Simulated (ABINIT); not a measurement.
# CdS (Hawleyite): making up for missing bands

Aim: few bands, with and without a completion of the sum over empty states, for CdS (Hawleyite).

Calculated with ABINIT 10.8.3; PBE and many-body steps on it, plane waves.

### 1. The starting structure

The structure is cubic, space group F-43m (No. 216). The conventional cell has a = 5.916 Å, b = 5.916 Å, c = 5.916 Å, α = 90.00°, β = 90.00°, γ = 90.00°. Cd has 4 S at 2.56 Å nearest. Nearest to S lie 4 Cd at 2.56 Å. Farther neighbours and most contacts between anions are not listed.

 The runs that relaxed it are not among those shown.

### 2. Empty states on the mesh, 4×4×4 mesh, 183 bands

This step: ABINIT 10.8.3; DFT, PBE, plane waves, norm-conserving pseudopotentials.

The sums over transitions need many empty states on a uniform mesh; this step solves for them.

Contents of run.abi:

```
acell 3*1.0 Angstrom
rprim 
  0.000000000000 2.958200000000 2.958200000000
  2.958200000000 0.000000000000 2.958200000000
  2.958200000000 2.958200000000 -0.000000000000
ntypat 2
znucl 48 16
natom 2
typat 1 2
xred 
  0.000000000000 0.000000000000 0.000000000000
  0.250000000000 0.250000000000 0.250000000000
pp_dirpath "pseudos"
pseudos "Cd.upf, S.upf"
ecut 47
ngkpt 4 4 4
nshiftk 1
shiftk 0 0 0
kptopt 1
chksymbreak 0
iscf -2
irdden 1
istwfk *1
nband 183
nbdbuf 16
tolwfr 1e-09
nstep 60
prtvol 0
indata_prefix "in"
outdata_prefix "out"
tmpdata_prefix "tmp"
```

Command:

```bash
> OMP_NUM_THREADS=1 mpirun -n 4 abinit run.abi > log
```

Numbers of over 12 decimals in the logs are rounded to 6 here.

What it wrote:

```text
.Version 10.8.3 of ABINIT. v10.8.2 released Aug 2026.

 Symmetries : space group F-4 3 m (#216); Bravais cF (face-center cubic)
[... echo of the input left out ...]
== DATASET  1 ==================================================================
-   mpi_nproc: 4, omp_nthreads: 1 (-1 if OMP is not activated)

--- !DatasetInfo
iteration_state: {dtset: 1, }
dimensions: {natom: 2, nkpt: 8, mband: 183, nsppol: 1, nspinor: 1, nspden: 1, mpw: 5410, }
cutoff_energies: {ecut:  47.0, pawecutdg:  -1.0, }
[...]
4.08096    4.11043    4.12900    4.12900    4.12900    4.15970    4.15970    4.15970
   4.27367    4.27367    4.27367    4.30766    4.30766    4.33025    4.35548    4.35548
   4.35548    4.41729    4.41730    4.41734    4.45029    4.45031    4.45053
 prteigrs : prtvol=0 or 1, do not print more k-points.

== END DATASET(S) ==============================================================
================================================================================

 -outvars: echo values of variables after computation  --------
            nband         183
             nkpt           8
          spgroup         216
 [... the other variables as echoed above ...]

 Calculation completed.
```

It took 97 s on 4 MPI ranks of Arm Neoverse V1, shared host; peak memory 0.45 GiB.

This step gave:

| Property | Result |
| --- | --- |
| gap | 1.051 eV |
| k of the valence top | 0, 0, 0 |
| k of the conduction bottom | 0, 0, 0 |
| least direct gap | 1.051 eV |
| k points computed | 8 |
| lowest point of the top converged band, above the valence top | 109.3054 eV |

On this mesh the gap is 1.051 eV.

The density comes from a self-consistent run that is not shown.

### 3. Screening, 4×4×4 mesh, 167 bands, screening to 190.5 eV

The RPA dielectric matrix is built and inverted for each q.

This step: RPA screening on PBE, plane waves, norm-conserving pseudopotentials.

run.abi, as its differences from that of step 2:

```diff
@@ -20,10 +20,11 @@
 chksymbreak 0
-iscf -2
-irdden 1
 istwfk *1
-nband 183
-nbdbuf 16
-tolwfr 1e-09
-nstep 60
-prtvol 0
+occopt 1
+irdwfk 1
+optdriver 3
+nband 167
+ecuteps 7
+inclvkb 2
+awtr 1
+symchi 1
 indata_prefix "in"
```

What it wrote:

```text
.Version 10.8.3 of ABINIT. v10.8.2 released Aug 2026.

 Symmetries : space group F-4 3 m (#216); Bravais cF (face-center cubic)
[... echo of the input left out ...]
== DATASET  1 ==================================================================
-   mpi_nproc: 4, omp_nthreads: 1 (-1 if OMP is not activated)

--- !DatasetInfo
iteration_state: {dtset: 1, }
dimensions: {natom: 2, nkpt: 8, mband: 167, nsppol: 1, nspinor: 1, nspden: 1, mpw: 5410, }
cutoff_energies: {ecut:  47.0, pawecutdg:  -1.0, }
electrons: {nelect:   2.60000000E+01, charge:   0.00000000E+00, occopt:   1.00000000E+00, tsmear:   1.00000000E-02, }

 SCREENING: Calculation of the susceptibility and dielectric matrices

 Based on a program developped by R.W. Godby, V. Olevano, G. Onida, and L. Reining.
 Incorporated in ABINIT by V. Olevano, G.-M. Rignanese, and M. Torrent.
.Using double precision arithmetic ; gwpc =  8

[... cell and pseudopotentials left out ...]
--------------------------------------------------------------------------------

 ==== K-mesh for the wavefunctions ====
 Number of points in the irreducible wedge :     8
[... list of points left out ...]
 Together with 24 symmetry operations and time-reversal symmetry
 yields    64 points in the full Brillouin Zone.

 ==== Q-mesh for the screening function ====
 Number of points in the irreducible wedge :     8
[... list of points left out ...]
 Together with 24 symmetry operations and time-reversal symmetry
 yields    64 points in the full Brillouin Zone.

 setmesh: FFT mesh size selected  =    36x   36x   36
          total number of points  =        46656

 vcoul_init : cutoff-mode = AUXILIARY_FUNCTION
 q-points for optical limit:   1
     1)      0.000010    0.000020    0.000030

- screening: taking advantage of time-reversal symmetry
- Maximum band index for partially occupied states nbvw = 13
- Remaining bands to be divided among processors   nbcw = 154
- Number of bands treated by each node ~38

 Number of electrons calculated from density =   26.0000; Expected =   26.0000
 average of density, n =  0.074416
 r_s =    1.4749
 omega_plasma =   26.3140 [eV]

 calculating chi0 at frequencies [eV] :
  1    0.000000E+00    0.000000E+00
  2    0.000000E+00    2.631405E+01

--------------------------------------------------------------------------------
  q-point number  1        q = ( 0.000000, 0.000000, 0.000000) [r.l.u.]
--------------------------------------------------------------------------------
[... chi0 elements left out ...]
 For q-point:  0.000010 0.000020 0.000030
  dielectric constant =  12.1253
  dielectric constant without local fields =  12.8607

  Average fulfillment of the sum rule on Im[epsilon] for q-point    1 :     75.05  [%]
[... wings left out ...]
  q-point number  2        q = ( 0.250000, 0.000000, 0.000000) [r.l.u.]
--------------------------------------------------------------------------------
[... chi0 elements left out ...]
  Average fulfillment of the sum rule on Im[epsilon] for q-point    2 :     84.25  [%]

 [... 6 further q-points ...]
```

Run time: 1.7 min. Hardware: 4 MPI ranks; peak memory 1.7 GiB; 6.9 min of CPU time.

Numbers from this step:

* ε∞ with local fields, on this mesh, along the program's q direction: 12.13
* the same without local fields: 12.86
* plasma frequency: 26.31 eV
* plane waves in the screening matrix: 331

Local fields lower ε∞ by 6 %. On a Γ-centred mesh this coarse the value itself is usually too large, while a short band sum pulls it down.

### 4. 167 bands

The self-energy is evaluated for the states that the input lists, and the levels follow from it, in one-shot runs by the linearised quasiparticle equation.

This step: G0W0 on PBE, plane waves, norm-conserving pseudopotentials.

run.abi, as its differences from that of step 3:

```diff
@@ -23,8 +23,15 @@
 irdwfk 1
-optdriver 3
+optdriver 4
 nband 167
+gwcalctyp 0
+ecutsigx 47
+symsigma 1
+nkptgw 1
+kptgw 
+  0.0000000000 0.0000000000 0.0000000000
+bdgw 
+  11 17
 ecuteps 7
-inclvkb 2
-awtr 1
-symchi 1
+irdscr 1
+ppmodel 1
 indata_prefix "in"
```

What it wrote:

```text
.Version 10.8.3 of ABINIT. v10.8.2 released Aug 2026.

 Symmetries : space group F-4 3 m (#216); Bravais cF (face-center cubic)
[... echo of the input left out ...]
== DATASET  1 ==================================================================
-   mpi_nproc: 4, omp_nthreads: 1 (-1 if OMP is not activated)

--- !DatasetInfo
iteration_state: {dtset: 1, }
dimensions: {natom: 2, nkpt: 8, mband: 167, nsppol: 1, nspinor: 1, nspden: 1, mpw: 5410, }
cutoff_energies: {ecut:  47.0, pawecutdg:  -1.0, }
electrons: {nelect:   2.60000000E+01, charge:   0.00000000E+00, occopt:   1.00000000E+00, tsmear:   1.00000000E-02, }

 SIGMA: Calculation of the GW corrections

 Based on a program developped by R.W. Godby, V. Olevano, G. Onida, and L. Reining.
 Incorporated in ABINIT by V. Olevano, G.-M. Rignanese, and M. Torrent.
.Using double precision arithmetic ; gwpc =  8

[... cell and pseudopotentials left out ...]
--------------------------------------------------------------------------------

 ==== K-mesh for the wavefunctions ====
 Number of points in the irreducible wedge :     8
[... list of points left out ...]
 Together with 24 symmetry operations and time-reversal symmetry
 yields    64 points in the full Brillouin Zone.

 ==== Q-mesh for screening function ====
 Number of points in the irreducible wedge :     8
[... list of points left out ...]
 Together with 24 symmetry operations and time-reversal symmetry
 yields    64 points in the full Brillouin Zone.

 vcoul_init : cutoff-mode = AUXILIARY_FUNCTION
 q-points for optical limit:   1
     1)      0.000010    0.000020    0.000030
 setmesh: FFT mesh size selected  =    50x   50x   50
          total number of points  =       125000

 Number of electrons calculated from density =   26.0000; Expected =   26.0000
 average of density, n =  0.074416
 r_s =    1.4749
 omega_plasma =   26.3140 [eV]

 === KS Band Gaps ===
  >>>> For spin  1
   Minimum direct gap =   1.0517 [eV], located at k-point      :   0.0000  0.0000  0.0000
   Fundamental gap    =   1.0517 [eV], Top of valence bands at :   0.0000  0.0000  0.0000
                                       Bottom of conduction at :   0.0000  0.0000  0.0000
 SIGMA fundamental parameters:
 PLASMON POLE MODEL  1
 number of plane-waves for SigmaX                 5329
 number of plane-waves for SigmaC and W            331
 number of plane-waves for wavefunctions          5329
 number of bands                                   167
 number of independent spin polarizations            1
 number of spinorial components                      1
 number of k-points in IBZ                           8
 number of q-points in IBZ                           8
 number of symmetry operations                      24
 number of k-points in BZ                           64
 number of q-points in BZ                           64
 number of frequencies for dSigma/dE                 9
 frequency step for dSigma/dE [eV]                0.25
 number of omega for Sigma on real axis              0
 max omega for Sigma on real axis  [eV]           0.00
 zcut for avoiding poles [eV]                     0.10

 EPSILON^-1 parameters (SCR file):
 dimension of the eps^-1 matrix on file            331
 dimension of the eps^-1 matrix used               331
 number of plane-waves for wavefunctions          5329
 number of bands                                   167
 number of q-points in IBZ                           8
 number of frequencies                               2
 number of real frequencies                          1
 number of imag frequencies                          1

 matrix elements of self-energy operator (all in [eV])

 Perturbative Calculation

--- !SelfEnergy_ee
iteration_state: {dtset: 1, }
kpoint     : [   0.000,    0.000,    0.000, ]
spin       : 1
KS_gap     :    1.052
QP_gap     :    1.994
Delta_QP_KS:    0.943
data: !SigmaeeData |
     Band     E0 <VxcDFT>   SigX SigC(E0)      Z dSigC/dE  Sig(E)    E-E0       E
       11   3.886 -15.122 -18.135   1.942   0.777  -0.288 -15.953  -0.832   3.054
       12   3.886 -15.122 -18.135   1.942   0.777  -0.288 -15.953  -0.832   3.054
       13   3.886 -15.122 -18.135   1.942   0.777  -0.288 -15.953  -0.832   3.054
       14   4.937 -10.572  -6.678  -3.757   0.809  -0.236 -10.461   0.111   5.048
       15  10.422 -10.464  -5.655  -4.384   0.807  -0.240 -10.121   0.343  10.765
       16  10.422 -10.464  -5.655  -4.384   0.807  -0.240 -10.121   0.343  10.765
       17  10.422 -10.464  -5.655  -4.384   0.807  -0.240 -10.121   0.343  10.765

== END DATASET(S) ==============================================================
================================================================================

 -outvars: echo values of variables after computation  --------
           etotal      0.0000000000E+00
            nband         167
             nkpt           8
          spgroup         216
 [... the other variables as echoed above ...]

 Calculation completed.
```

Run time: 16 s. Hardware: 4 MPI ranks; peak memory 1.6 GiB; 65 s of CPU time.

This step gave:

```yaml
g0w0_gap_on_the_points_computed: 1.994 eV
starting_gap_on_the_mesh: 1.051 eV
k_of_the_valence_top: 0, 0, 0
k_of_the_conduction_bottom: 0, 0, 0
z_at_the_valence_top: 0.777
z_at_the_conduction_bottom: 0.809
least_direct_g0w0_gap_on_the_computed_points: 1.994 eV
```

The gap on the mesh goes from 1.05 eV to 1.99 eV, a correction of +0.94 eV.

### 5. Screening, 4×4×4 mesh, 26 bands, screening to 190.5 eV

This step: RPA screening on PBE, plane waves, norm-conserving pseudopotentials.

run.abi, as its differences from that of step 4:

```diff
@@ -23,15 +23,8 @@
 irdwfk 1
-optdriver 4
-nband 167
-gwcalctyp 0
-ecutsigx 47
-symsigma 1
-nkptgw 1
-kptgw 
-  0.0000000000 0.0000000000 0.0000000000
-bdgw 
-  11 17
+optdriver 3
+nband 26
 ecuteps 7
-irdscr 1
-ppmodel 1
+inclvkb 2
+awtr 1
+symchi 1
 indata_prefix "in"
```

What it wrote:

```text
.Version 10.8.3 of ABINIT. v10.8.2 released Aug 2026.

 Symmetries : space group F-4 3 m (#216); Bravais cF (face-center cubic)
[... echo of the input left out ...]
== DATASET  1 ==================================================================
-   mpi_nproc: 4, omp_nthreads: 1 (-1 if OMP is not activated)

--- !DatasetInfo
iteration_state: {dtset: 1, }
dimensions: {natom: 2, nkpt: 8, mband: 26, nsppol: 1, nspinor: 1, nspden: 1, mpw: 5410, }
cutoff_energies: {ecut:  47.0, pawecutdg:  -1.0, }
electrons: {nelect:   2.60000000E+01, charge:   0.00000000E+00, occopt:   1.00000000E+00, tsmear:   1.00000000E-02, }

 SCREENING: Calculation of the susceptibility and dielectric matrices

 Based on a program developped by R.W. Godby, V. Olevano, G. Onida, and L. Reining.
 Incorporated in ABINIT by V. Olevano, G.-M. Rignanese, and M. Torrent.
.Using double precision arithmetic ; gwpc =  8

[... cell and pseudopotentials left out ...]
--------------------------------------------------------------------------------

 ==== K-mesh for the wavefunctions ====
 Number of points in the irreducible wedge :     8
[... list of points left out ...]
 Together with 24 symmetry operations and time-reversal symmetry
 yields    64 points in the full Brillouin Zone.

 ==== Q-mesh for the screening function ====
 Number of points in the irreducible wedge :     8
[... list of points left out ...]
 Together with 24 symmetry operations and time-reversal symmetry
 yields    64 points in the full Brillouin Zone.

 setmesh: FFT mesh size selected  =    36x   36x   36
          total number of points  =        46656

 vcoul_init : cutoff-mode = AUXILIARY_FUNCTION
 q-points for optical limit:   1
     1)      0.000010    0.000020    0.000030

- screening: taking advantage of time-reversal symmetry
- Maximum band index for partially occupied states nbvw = 13
- Remaining bands to be divided among processors   nbcw = 13
- Number of bands treated by each node ~3

 Number of electrons calculated from density =   26.0000; Expected =   26.0000
 average of density, n =  0.074416
 r_s =    1.4749
 omega_plasma =   26.3140 [eV]

 calculating chi0 at frequencies [eV] :
  1    0.000000E+00    0.000000E+00
  2    0.000000E+00    2.631405E+01

--------------------------------------------------------------------------------
  q-point number  1        q = ( 0.000000, 0.000000, 0.000000) [r.l.u.]
--------------------------------------------------------------------------------
[... chi0 elements left out ...]
 For q-point:  0.000010 0.000020 0.000030
  dielectric constant =  11.9223
  dielectric constant without local fields =  12.7069

  Average fulfillment of the sum rule on Im[epsilon] for q-point    1 :     15.74  [%]
[... wings left out ...]
  q-point number  2        q = ( 0.250000, 0.000000, 0.000000) [r.l.u.]
--------------------------------------------------------------------------------
[... chi0 elements left out ...]
  Average fulfillment of the sum rule on Im[epsilon] for q-point    2 :     31.01  [%]

 [... 6 further q-points ...]
```

Elapsed: 13 s, on 4 MPI ranks; peak memory 0.82 GiB; 54 s of CPU time.

This step gave:

```yaml
eps_infinity_with_local_fields_on_this_mesh_along_the_program_s_q_direction: 11.92
the_same_without_local_fields: 12.71
plasma_frequency: 26.31 eV
plane_waves_in_the_screening_matrix: 331
```

### 6. 26 bands

This step: G0W0 on PBE, plane waves, norm-conserving pseudopotentials.

run.abi, as its differences from that of step 5:

```diff
@@ -23,8 +23,15 @@
 irdwfk 1
-optdriver 3
+optdriver 4
 nband 26
+gwcalctyp 0
+ecutsigx 47
+symsigma 1
+nkptgw 1
+kptgw 
+  0.0000000000 0.0000000000 0.0000000000
+bdgw 
+  11 17
 ecuteps 7
-inclvkb 2
-awtr 1
-symchi 1
+irdscr 1
+ppmodel 1
 indata_prefix "in"
```

What it wrote:

```text
.Version 10.8.3 of ABINIT. v10.8.2 released Aug 2026.

 Symmetries : space group F-4 3 m (#216); Bravais cF (face-center cubic)
[... echo of the input left out ...]
== DATASET  1 ==================================================================
-   mpi_nproc: 4, omp_nthreads: 1 (-1 if OMP is not activated)

--- !DatasetInfo
iteration_state: {dtset: 1, }
dimensions: {natom: 2, nkpt: 8, mband: 26, nsppol: 1, nspinor: 1, nspden: 1, mpw: 5410, }
cutoff_energies: {ecut:  47.0, pawecutdg:  -1.0, }
electrons: {nelect:   2.60000000E+01, charge:   0.00000000E+00, occopt:   1.00000000E+00, tsmear:   1.00000000E-02, }

 SIGMA: Calculation of the GW corrections

 Based on a program developped by R.W. Godby, V. Olevano, G. Onida, and L. Reining.
 Incorporated in ABINIT by V. Olevano, G.-M. Rignanese, and M. Torrent.
.Using double precision arithmetic ; gwpc =  8

[... cell and pseudopotentials left out ...]
--------------------------------------------------------------------------------

 ==== K-mesh for the wavefunctions ====
 Number of points in the irreducible wedge :     8
[... list of points left out ...]
 Together with 24 symmetry operations and time-reversal symmetry
 yields    64 points in the full Brillouin Zone.

 ==== Q-mesh for screening function ====
 Number of points in the irreducible wedge :     8
[... list of points left out ...]
 Together with 24 symmetry operations and time-reversal symmetry
 yields    64 points in the full Brillouin Zone.

 vcoul_init : cutoff-mode = AUXILIARY_FUNCTION
 q-points for optical limit:   1
     1)      0.000010    0.000020    0.000030
 setmesh: FFT mesh size selected  =    50x   50x   50
          total number of points  =       125000

 Number of electrons calculated from density =   26.0000; Expected =   26.0000
[...]
number of q-points in BZ                           64
 number of frequencies for dSigma/dE                 9
 frequency step for dSigma/dE [eV]                0.25
 number of omega for Sigma on real axis              0
 max omega for Sigma on real axis  [eV]           0.00
 zcut for avoiding poles [eV]                     0.10

 EPSILON^-1 parameters (SCR file):
 dimension of the eps^-1 matrix on file            331
 dimension of the eps^-1 matrix used               331
 number of plane-waves for wavefunctions          5329
 number of bands                                    26
 number of q-points in IBZ                           8
 number of frequencies                               2
 number of real frequencies                          1
 number of imag frequencies                          1

 matrix elements of self-energy operator (all in [eV])

 Perturbative Calculation

--- !SelfEnergy_ee
iteration_state: {dtset: 1, }
kpoint     : [   0.000,    0.000,    0.000, ]
spin       : 1
KS_gap     :    1.052
QP_gap     :    2.042
Delta_QP_KS:    0.990
data: !SigmaeeData |
     Band     E0 <VxcDFT>   SigX SigC(E0)      Z dSigC/dE  Sig(E)    E-E0       E
       11   3.886 -15.122 -18.135   2.991   0.772  -0.295 -15.139  -0.017   3.868
       12   3.886 -15.122 -18.135   2.991   0.772  -0.295 -15.139  -0.017   3.868
       13   3.886 -15.122 -18.135   2.991   0.772  -0.295 -15.139  -0.017   3.868
       14   4.937 -10.572  -6.678  -2.693   0.810  -0.235  -9.600   0.972   5.910
       15  10.422 -10.464  -5.655  -3.048   0.810  -0.234  -9.037   1.426  11.848
       16  10.422 -10.464  -5.655  -3.048   0.810  -0.234  -9.037   1.426  11.848
       17  10.422 -10.464  -5.655  -3.048   0.810  -0.234  -9.037   1.426  11.848

== END DATASET(S) ==============================================================
================================================================================

 -outvars: echo values of variables after computation  --------
           etotal      0.0000000000E+00
            nband          26
             nkpt           8
          spgroup         216
 [... the other variables as echoed above ...]

 Calculation completed.
```

Wall time 5.3 s (4 MPI ranks); peak memory 0.81 GiB; 21 s of CPU time.

This step gave:

| Item | Value |
| --- | --- |
| G0W0 gap on the points computed | 2.042 eV |
| starting gap on the mesh | 1.051 eV |
| k of the valence top | 0, 0, 0 |
| k of the conduction bottom | 0, 0, 0 |
| Z at the valence top | 0.772 |
| Z at the conduction bottom | 0.81 |
| least direct G0W0 gap on the computed points | 2.042 eV |

Against G0W0 in ABINIT (4×4×4 mesh, 167 bands, screening to 190.5 eV, Godby-Needs plasmon pole), the gap moves by +0.048 eV.

[end of part 1 of 2]

[Paths, hosts, dates, memory and timing lines, banners, echoed tables and standing remarks are left out of the program output.]

[Logs are printed without paths, hosts, clocks, repeated set-up lines and the standing remarks that a program may print on its own settings, such as how far it seeks lower states.]

[Runs of the session that timed out or met a known fault of the program may be left out.]

[Hosts, paths, dates, database ids (printed as entryN), source tags and the programs' standing remarks are cut or masked in the printed files.]

[G0W0 gaps are taken among the corrected bands and points alone; a level outside them can change the order at an edge.]

[Where the unnamed code stands beside ABINIT at settings called matched, ABINIT's density can come from a denser mesh and the files from another edition; pairs whose starting gaps differed by over 0.03 eV were left out, so agreement reads better than it is.]
